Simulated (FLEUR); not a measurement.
# MnPt: cost and accuracy of the smearing, part 2 of 3

Wanted: the cheapest choice of the smearing that holds the magnetic results of MnPt.

FLEUR MaX-R8.1; PBE; all-electron FLAPW, Dirac cores, scalar-relativistic bands.

So far, largest spin moment in the muffin-tin sphere (μB): step 2 (rung 1 (width 0.5 eV), start ferro +) 2.80; step 3 (rung 1 (width 0.5 eV), start antiferro q=(1/2,1/2,0) +-) 3.07; step 4 (rung 2 (width 0.25 eV), start ferro +) 3.60; step 5 (rung 2 (width 0.25 eV), start antiferro q=(1/2,1/2,0) +-) 3.68; step 6 (rung 3 (width 0.12 eV), start ferro +) 3.78.

### 7. Rung 3 (width 0.12 eV), start antiferro q=(1/2,1/2,0) +-

The k list default-1 (kpts.xml, not shown) is a Γ-centred 5×10×10 mesh.

Input file inp.xml:

```
<?xml version="1.0" encoding="UTF-8" standalone="no"?>
<fleurInput fleurInputVersion="0.39">
   <comment>
      MnPt
   </comment>
   <calculationSetup>
      <cutoffs Kmax="3.6" Gmax="10.8" GmaxXC="10.8" numbands="0"/>
      <scfLoop itmax="90" minDistance="0.00002" maxIterBroyd="15" imix="Anderson" alpha="0.05" precondParam="0.0" spinf="2.0" sdNocoIR="T"/>
      <coreElectrons ctail="T" frcor="F" kcrel="0" coretail_lmax="0"/>
      <xcFunctional name="pbe" relativisticCorrections="F"/>
      <magnetism jspins="2"/>
      <soc l_soc="F" theta="0.0" phi="0.0" spav="F"/>
      <expertModes spex="0" secvar="F"/>
      <geometryOptimization l_f="F" forcealpha="1.0" forcemix="BFGS" epsdisp="0.00001" epsforce="0.00001"/>
      <ldaU l_linMix="F" mixParam="0.05" spinf="1.0"/>
   </calculationSetup>
   <cell>
      <bzIntegration valenceElectrons="62.0" mode="hist" fermiSmearingEnergy="0.00440992">
         <kPointListSelection listName="default-1"/>
         <xi:include xmlns:xi="http://www.w3.org/2001/XInclude" href="kpts.xml"> </xi:include>
      </bzIntegration>
      <xi:include xmlns:xi="http://www.w3.org/2001/XInclude" href="sym.xml"> </xi:include>
      <bulkLattice scale="1.0">
         <bravaisMatrix>
            <row-1>   10.6958498652359992     0.0000000000000000     0.0000000000000000</row-1>
            <row-2>    5.3479249326179996     5.3479249326179996     0.0000000000000000</row-2>
            <row-3>    0.0000000000000000     0.0000000000000000     6.9163976160359999</row-3>
         </bravaisMatrix>
      </bulkLattice>
   </cell>
   <atomSpecies>
      <species name="Manganese 3.500" element="Mn" atomicNumber="25">
         <mtSphere radius="2.5" gridPoints="827" logIncrement="0.015"/>
         <atomicCutoffs lmax="10" lnonsphr="8"/>
         <electronConfig flipSpins="F">
            <coreConfig>(1s1/2) (2s1/2) (2p1/2) (2p3/2)</coreConfig>
            <valenceConfig>(3s1/2) (3p1/2) (3p3/2) (4s1/2) (3d3/2) (3d5/2)</valenceConfig>
            <stateOccupation state="(3d3/2)" spinUp="1.25" spinDown="0.75"/>
            <stateOccupation state="(3d5/2)" spinUp="3.0" spinDown="0.0"/>
         </electronConfig>
         <energyParameters s="4" p="4" d="3" f="4"/>
         <lo type="SCLO" l="0" n="3" eDeriv="0"/>
         <lo type="SCLO" l="1" n="3" eDeriv="0"/>
      </species>
      <species name="Manganese -3.500" element="Mn" atomicNumber="25">
         <mtSphere radius="2.5" gridPoints="827" logIncrement="0.015"/>
         <atomicCutoffs lmax="10" lnonsphr="8"/>
         <electronConfig flipSpins="F">
            <coreConfig>(1s1/2) (2s1/2) (2p1/2) (2p3/2)</coreConfig>
            <valenceConfig>(3s1/2) (3p1/2) (3p3/2) (4s1/2) (3d3/2) (3d5/2)</valenceConfig>
            <stateOccupation state="(3d3/2)" spinUp="0.75" spinDown="1.25"/>
            <stateOccupation state="(3d5/2)" spinUp="0.0" spinDown="3.0"/>
         </electronConfig>
         <energyParameters s="4" p="4" d="3" f="4"/>
         <lo type="SCLO" l="0" n="3" eDeriv="0"/>
         <lo type="SCLO" l="1" n="3" eDeriv="0"/>
      </species>
      <species name="Platinum (Pt)" element="Pt" atomicNumber="78">
         <mtSphere radius="2.5" gridPoints="827" logIncrement="0.016"/>
         <atomicCutoffs lmax="10" lnonsphr="8"/>
         <electronConfig flipSpins="F">
            <coreConfig>(1s1/2) (2s1/2) (2p1/2) (2p3/2) (3s1/2) (3p1/2) (3p3/2) (4s1/2) (3d3/2) (3d5/2) (4p1/2) (4p3/2) (5s1/2) (4d3/2) (4d5/2) (4f5/2) (4f7/2)</coreConfig>
            <valenceConfig>(5p1/2) (5p3/2) (6s1/2) (5d3/2) (5d5/2)</valenceConfig>
            <stateOccupation state="(6s1/2)" spinUp="0.500000" spinDown="0.500000"/>
            <stateOccupation state="(5d3/2)" spinUp="1.800000" spinDown="1.800000"/>
            <stateOccupation state="(5d5/2)" spinUp="2.700000" spinDown="2.700000"/>
         </electronConfig>
         <energyParameters s="6" p="6" d="5" f="5"/>
         <lo type="SCLO" l="1" n="5" eDeriv="0"/>
      </species>
   </atomSpecies>
   <atomGroups>
      <atomGroup species="Manganese 3.500">
         <relPos label="                   1">.0000000000 .0000000000 .0000000000</relPos>
         <force calculate="T" relaxXYZ="TTT"/>
      </atomGroup>
      <atomGroup species="Manganese -3.500">
         <relPos label="                   2">1.000/2.000 .0000000000 .0000000000</relPos>
         <force calculate="T" relaxXYZ="TTT"/>
      </atomGroup>
      <atomGroup species="Platinum (Pt)">
         <relPos label="                   3">.0000000000 1.000/2.000 1.000/2.000</relPos>
         <relPos label="                   4">1.000/2.000 1.000/2.000 1.000/2.000</relPos>
         <force calculate="T" relaxXYZ="TTT"/>
      </atomGroup>
   </atomGroups>
   <output dos="F" band="F" slice="F">
      <bandDOS minEnergy="-.5*Htr" maxEnergy="0.5*Htr" sigma="0.015" storeEVData="T"/>
      <plotting iplot="0" polar="F">
         <plot TwoD="T" vec1="  1.0  0.0  0.0" vec2="  0.0  1.0  0.0" vec3="  0.0  0.0  1.0" zero="  0.0  0.0  0.0" file="plot"/>
      </plotting>
      <moessbauerParams electricFieldGradient="F" isomerShift="F" coreHyperfine="F" valenceHyperfine="F"/>
   </output>
</fleurInput>
```

Input file crystal.txt:

```
MnPt
&input film=F cartesian=F /
5.66000000000  0.00000000000  0.00000000000
2.83000000000  2.83000000000  0.00000000000
0.00000000000  0.00000000000  3.66000000000
1.8897261246
1.0 1.0 1.0

4
25 0.00000000000  0.00000000000  0.00000000000 : 3.500
25 0.50000000000  0.00000000000  0.00000000000 : -3.500
78 0.00000000000  0.50000000000  0.50000000000
78 0.50000000000  0.50000000000  0.50000000000

&kpt div1=5 div2=10 div3=10 gamma=T /
```

The run is started by

```console
> OMP_NUM_THREADS=1 inpgen -f crystal.txt > inpgen.log  # inp.xml is then edited as shown
> OMP_NUM_THREADS=1 mpirun -n 2 fleur_MPI > fleur.log
```

The job ended after 3.9 min (2 MPI ranks of Arm Neoverse V2, shared host; peak memory 0.26 GiB; 7.9 min of CPU time).

Read from the output:

```yaml
free_energy: -1066981.3509 eV
magnetization: 0 μB
final_state: antiferromagnetic
largest_moment: 3.770 μB
```

This start lies -320.7 meV a seeded atom from the first, a change of -61.5 meV since rung 2; its largest moment is 3.77 μB.

### 8. Rung 4 (width 0.05 eV), start ferro +

The k list default-1 (kpts.xml, not shown) is a Γ-centred 10×10×10 mesh.

inp.xml: that of step 7 with these lines changed.

```diff
@@ -17,3 +17,3 @@
    <cell>
-      <bzIntegration valenceElectrons="62.0" mode="hist" fermiSmearingEnergy="0.00440992">
+      <bzIntegration valenceElectrons="31.0" mode="hist" fermiSmearingEnergy="0.00183747">
          <kPointListSelection listName="default-1"/>
@@ -24,4 +24,4 @@
          <bravaisMatrix>
-            <row-1>   10.6958498652359992     0.0000000000000000     0.0000000000000000</row-1>
-            <row-2>    5.3479249326179996     5.3479249326179996     0.0000000000000000</row-2>
+            <row-1>    5.3479249326179996     0.0000000000000000     0.0000000000000000</row-1>
+            <row-2>    0.0000000000000000     5.3479249326179996     0.0000000000000000</row-2>
             <row-3>    0.0000000000000000     0.0000000000000000     6.9163976160359999</row-3>
@@ -39,15 +39,2 @@
             <stateOccupation state="(3d5/2)" spinUp="3.0" spinDown="0.0"/>
-         </electronConfig>
-         <energyParameters s="4" p="4" d="3" f="4"/>
-         <lo type="SCLO" l="0" n="3" eDeriv="0"/>
-         <lo type="SCLO" l="1" n="3" eDeriv="0"/>
-      </species>
-      <species name="Manganese -3.500" element="Mn" atomicNumber="25">
-         <mtSphere radius="2.5" gridPoints="827" logIncrement="0.015"/>
-         <atomicCutoffs lmax="10" lnonsphr="8"/>
-         <electronConfig flipSpins="F">
-            <coreConfig>(1s1/2) (2s1/2) (2p1/2) (2p3/2)</coreConfig>
-            <valenceConfig>(3s1/2) (3p1/2) (3p3/2) (4s1/2) (3d3/2) (3d5/2)</valenceConfig>
-            <stateOccupation state="(3d3/2)" spinUp="0.75" spinDown="1.25"/>
-            <stateOccupation state="(3d5/2)" spinUp="0.0" spinDown="3.0"/>
          </electronConfig>
@@ -76,9 +63,4 @@
       </atomGroup>
-      <atomGroup species="Manganese -3.500">
-         <relPos label="                   2">1.000/2.000 .0000000000 .0000000000</relPos>
-         <force calculate="T" relaxXYZ="TTT"/>
-      </atomGroup>
       <atomGroup species="Platinum (Pt)">
-         <relPos label="                   3">.0000000000 1.000/2.000 1.000/2.000</relPos>
-         <relPos label="                   4">1.000/2.000 1.000/2.000 1.000/2.000</relPos>
+         <relPos label="                   2">1.000/2.000 1.000/2.000 1.000/2.000</relPos>
          <force calculate="T" relaxXYZ="TTT"/>
```

Input file crystal.txt:

```
MnPt
&input film=F cartesian=F /
2.83000000000  0.00000000000  0.00000000000
0.00000000000  2.83000000000  0.00000000000
0.00000000000  0.00000000000  3.66000000000
1.8897261246
1.0 1.0 1.0

2
25 0.00000000000  0.00000000000  0.00000000000 : 3.500
78 0.50000000000  0.50000000000  0.50000000000

&kpt div1=10 div2=10 div3=10 gamma=T /
```

Elapsed: 51 s, on 2 MPI ranks; peak memory 0.17 GiB.

This step gave:

* free energy: -533490.3311 eV
* program's band gap on this mesh (in a metal only a level spacing): 0.01092 eV
* magnetization: 4.231 μB
* final state: ferromagnetic
* largest moment: 3.825 μB

The largest moment moves by +0.05 μB from rung 3, at 0.99 times its CPU time.

### 9. Rung 4 (width 0.05 eV), start antiferro q=(1/2,1/2,0) +-

The k list default-1 (kpts.xml, not shown) is a Γ-centred 5×10×10 mesh.

inp.xml: that of step 8 with these lines changed.

```diff
@@ -17,3 +17,3 @@
    <cell>
-      <bzIntegration valenceElectrons="31.0" mode="hist" fermiSmearingEnergy="0.00183747">
+      <bzIntegration valenceElectrons="62.0" mode="hist" fermiSmearingEnergy="0.00183747">
          <kPointListSelection listName="default-1"/>
@@ -24,4 +24,4 @@
          <bravaisMatrix>
-            <row-1>    5.3479249326179996     0.0000000000000000     0.0000000000000000</row-1>
-            <row-2>    0.0000000000000000     5.3479249326179996     0.0000000000000000</row-2>
+            <row-1>   10.6958498652359992     0.0000000000000000     0.0000000000000000</row-1>
+            <row-2>    5.3479249326179996     5.3479249326179996     0.0000000000000000</row-2>
             <row-3>    0.0000000000000000     0.0000000000000000     6.9163976160359999</row-3>
@@ -39,2 +39,15 @@
             <stateOccupation state="(3d5/2)" spinUp="3.0" spinDown="0.0"/>
+         </electronConfig>
+         <energyParameters s="4" p="4" d="3" f="4"/>
+         <lo type="SCLO" l="0" n="3" eDeriv="0"/>
+         <lo type="SCLO" l="1" n="3" eDeriv="0"/>
+      </species>
+      <species name="Manganese -3.500" element="Mn" atomicNumber="25">
+         <mtSphere radius="2.5" gridPoints="827" logIncrement="0.015"/>
+         <atomicCutoffs lmax="10" lnonsphr="8"/>
+         <electronConfig flipSpins="F">
+            <coreConfig>(1s1/2) (2s1/2) (2p1/2) (2p3/2)</coreConfig>
+            <valenceConfig>(3s1/2) (3p1/2) (3p3/2) (4s1/2) (3d3/2) (3d5/2)</valenceConfig>
+            <stateOccupation state="(3d3/2)" spinUp="0.75" spinDown="1.25"/>
+            <stateOccupation state="(3d5/2)" spinUp="0.0" spinDown="3.0"/>
          </electronConfig>
@@ -63,4 +76,9 @@
       </atomGroup>
+      <atomGroup species="Manganese -3.500">
+         <relPos label="                   2">1.000/2.000 .0000000000 .0000000000</relPos>
+         <force calculate="T" relaxXYZ="TTT"/>
+      </atomGroup>
       <atomGroup species="Platinum (Pt)">
-         <relPos label="                   2">1.000/2.000 1.000/2.000 1.000/2.000</relPos>
+         <relPos label="                   3">.0000000000 1.000/2.000 1.000/2.000</relPos>
+         <relPos label="                   4">1.000/2.000 1.000/2.000 1.000/2.000</relPos>
          <force calculate="T" relaxXYZ="TTT"/>
```

Input file crystal.txt:

```
MnPt
&input film=F cartesian=F /
5.66000000000  0.00000000000  0.00000000000
2.83000000000  2.83000000000  0.00000000000
0.00000000000  0.00000000000  3.66000000000
1.8897261246
1.0 1.0 1.0

4
25 0.00000000000  0.00000000000  0.00000000000 : 3.500
25 0.50000000000  0.00000000000  0.00000000000 : -3.500
78 0.00000000000  0.50000000000  0.50000000000
78 0.50000000000  0.50000000000  0.50000000000

&kpt div1=5 div2=10 div3=10 gamma=T /
```

Elapsed: 3.7 min, on 2 MPI ranks; peak memory 0.25 GiB; 7.4 min of CPU time.

Numbers from this step:

```
free energy                                                       : -1066981.3354 eV
program's band gap on this mesh (in a metal only a level spacing) : 1.71e-8 eV
magnetization                                                     : 0 μB
final state                                                       : antiferromagnetic
largest moment                                                    : 3.775 μB
```

This start lies -336.6 meV a seeded atom from the first, a change of -15.8 meV since rung 3; its largest moment is 3.77 μB.

### 10. Rung 5 (width 0.02 eV), start ferro +

The k list default-1 (kpts.xml, not shown) is a Γ-centred 10×10×10 mesh.

inp.xml: that of step 9 with these lines changed.

```diff
@@ -17,3 +17,3 @@
    <cell>
-      <bzIntegration valenceElectrons="62.0" mode="hist" fermiSmearingEnergy="0.00183747">
+      <bzIntegration valenceElectrons="31.0" mode="hist" fermiSmearingEnergy="0.00073499">
          <kPointListSelection listName="default-1"/>
@@ -24,4 +24,4 @@
          <bravaisMatrix>
-            <row-1>   10.6958498652359992     0.0000000000000000     0.0000000000000000</row-1>
-            <row-2>    5.3479249326179996     5.3479249326179996     0.0000000000000000</row-2>
+            <row-1>    5.3479249326179996     0.0000000000000000     0.0000000000000000</row-1>
+            <row-2>    0.0000000000000000     5.3479249326179996     0.0000000000000000</row-2>
             <row-3>    0.0000000000000000     0.0000000000000000     6.9163976160359999</row-3>
@@ -39,15 +39,2 @@
             <stateOccupation state="(3d5/2)" spinUp="3.0" spinDown="0.0"/>
-         </electronConfig>
-         <energyParameters s="4" p="4" d="3" f="4"/>
-         <lo type="SCLO" l="0" n="3" eDeriv="0"/>
-         <lo type="SCLO" l="1" n="3" eDeriv="0"/>
-      </species>
-      <species name="Manganese -3.500" element="Mn" atomicNumber="25">
-         <mtSphere radius="2.5" gridPoints="827" logIncrement="0.015"/>
-         <atomicCutoffs lmax="10" lnonsphr="8"/>
-         <electronConfig flipSpins="F">
-            <coreConfig>(1s1/2) (2s1/2) (2p1/2) (2p3/2)</coreConfig>
-            <valenceConfig>(3s1/2) (3p1/2) (3p3/2) (4s1/2) (3d3/2) (3d5/2)</valenceConfig>
-            <stateOccupation state="(3d3/2)" spinUp="0.75" spinDown="1.25"/>
-            <stateOccupation state="(3d5/2)" spinUp="0.0" spinDown="3.0"/>
          </electronConfig>
@@ -76,9 +63,4 @@
       </atomGroup>
-      <atomGroup species="Manganese -3.500">
-         <relPos label="                   2">1.000/2.000 .0000000000 .0000000000</relPos>
-         <force calculate="T" relaxXYZ="TTT"/>
-      </atomGroup>
       <atomGroup species="Platinum (Pt)">
-         <relPos label="                   3">.0000000000 1.000/2.000 1.000/2.000</relPos>
-         <relPos label="                   4">1.000/2.000 1.000/2.000 1.000/2.000</relPos>
+         <relPos label="                   2">1.000/2.000 1.000/2.000 1.000/2.000</relPos>
          <force calculate="T" relaxXYZ="TTT"/>
```

Input file crystal.txt:

```
MnPt
&input film=F cartesian=F /
2.83000000000  0.00000000000  0.00000000000
0.00000000000  2.83000000000  0.00000000000
0.00000000000  0.00000000000  3.66000000000
1.8897261246
1.0 1.0 1.0

2
25 0.00000000000  0.00000000000  0.00000000000 : 3.500
78 0.50000000000  0.50000000000  0.50000000000

&kpt div1=10 div2=10 div3=10 gamma=T /
```

The job ended after 52 s (2 MPI ranks; peak memory 0.17 GiB).

This step gave:

```
free energy                                                       : -533490.3276 eV
program's band gap on this mesh (in a metal only a level spacing) : 0.005144 eV
magnetization                                                     : 4.245 μB
final state                                                       : ferromagnetic
largest moment                                                    : 3.834 μB
```

The largest moment moves by +0.01 μB from rung 4, at 1.0 times its CPU time.

(Part 2 of 3 ends here.)

[Logs and program files are shortened in this print: banners, set-up blocks, solver, clock and traceback lines can be left out without a mark of their own.]

[Logs are printed without paths, hosts, clocks, repeated set-up lines and the standing remarks that a program may print on its own settings, such as how far it seeks lower states.]

[Hosts, paths, dates, database ids (printed as entryN), source tags and the programs' standing remarks are cut or masked in the printed files.]

[Where a cell is said to come from a database of computed structures, the database is the Materials Project.]
